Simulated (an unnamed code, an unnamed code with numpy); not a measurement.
# TiO2: Seebeck coefficient, 600 K against p-type doping, fitted and tested on a withheld row

System: TiO2, 2 Ti and 4 O in the cell, space group I4_1/amd. Cell as run: a = 3.770, b = 3.770, c = 5.472 Å, angles 110.1, 110.1, 90.0°, 6 atoms. From the study “Band extrema and thermoelectric coefficients of TiO2”.

Method: DFT PBEsol, scalar-relativistic, plane waves, PAW; PAW set soft_1 (unnamed code). Settings shared by all rows: cutoff 600 eV. Semilocal functionals usually give gaps that are too small, and light masses that are too light along with them.

Boltzmann transport in rigid bands with a constant relaxation time, without phonon drag. Mean of the diagonal.

Results; the value marked ? is withheld:

```csv
p-type doping (cm⁻³),"Seebeck coefficient, 600 K (μV/K)"
1.000e17,?
1.000e18,806.5
3.000e18,711.9
1.000e19,608.1
3.000e19,513.6
1.000e20,410.3
3.000e20,316.8
1.000e21,217.1
```

**Question.** Choose a law, fit it, and give the withheld Seebeck coefficient, 600 K (p-type doping = 1.000e17 cm⁻³).

**Law.** For a non-degenerate semiconductor the Seebeck coefficient moves by (k/e) ln 10 = 198 μV/K for each decade of carriers, a straight line in log10 n. Only rows with |S| over 200 μV/K (a picked bound, near the onset of degeneracy) and past any maximum of |S| are used. In symbols, S = c0 + c1 log10 n, with Seebeck coefficient, 600 K in μV/K.

**Fit.** Least squares on 7 rows: the means are 19.4901 for log10 n and 512.043 for the value; the sums about the means are Sxx = 7.00091 and Sxy = -1378.24. So c1 = Sxy/Sxx = -196.866 and c0 = 512.043 − c1 × 19.4901 = 4348.99.

```csv
p-type doping (cm⁻³),log10 n,computed,fit,computed − fit
1.000e18,18,806.5,805.40,1.10
3.000e18,18.477,711.9,711.50,0.40
1.000e19,19,608.1,608.54,-0.44
3.000e19,19.477,513.6,514.63,-1.03
1.000e20,20,410.3,411.67,-1.37
3.000e20,20.477,316.8,317.76,-0.96
1.000e21,21,217.1,214.80,2.30
```

The slope is -197 μV/K a decade, 99 % of the non-degenerate 198.

**Prediction.** At p-type doping = 1.000e17 cm⁻³, log10 n = 17, so the law predicts 1002.27 μV/K. The computed value is 1004.9 μV/K, 2.63 above the prediction (0.3 % of it). The row lies beyond the fitted rows, so this is an extrapolation. The miss is 2.1 times the rms residual of the fit, 1.24.

Measured cost of this study's runs, whether or not they are used above (unnamed code, PBEsol, TiO2, 6 atoms, cutoff 600 eV), all on 8 threads of Arm Neoverse V2, shared host:

| run | k-mesh | dense mesh | runs | wall time |
| --- | --- | --- | --- | --- |
| SCF | 6×6×4 | – | 1 | 1.2 s |
| cell relaxation | 6×6×6 | – | 2 | 3.5 to 14 s each |
| SCF, dense-mesh levels and bands, from a saved state | 6×6×6 | 6×6×6 | 1 | 2.7 s |
| SCF and states at listed k-points, from a saved state | 6×6×6 | – | 1 | 3.6 s |

Each time is that of one step. Some steps read the files of earlier runs, which need not all be listed here.

[Launcher and loader lines and one remark on files are left out of these logs.]

[Logs are printed without paths, hosts, clocks, repeated set-up lines and the standing remarks that a program may print on its own settings, such as how far it seeks lower states.]

[Hosts, paths, dates, database ids (printed as entryN), source tags and the programs' standing remarks are cut or masked in the printed files.]
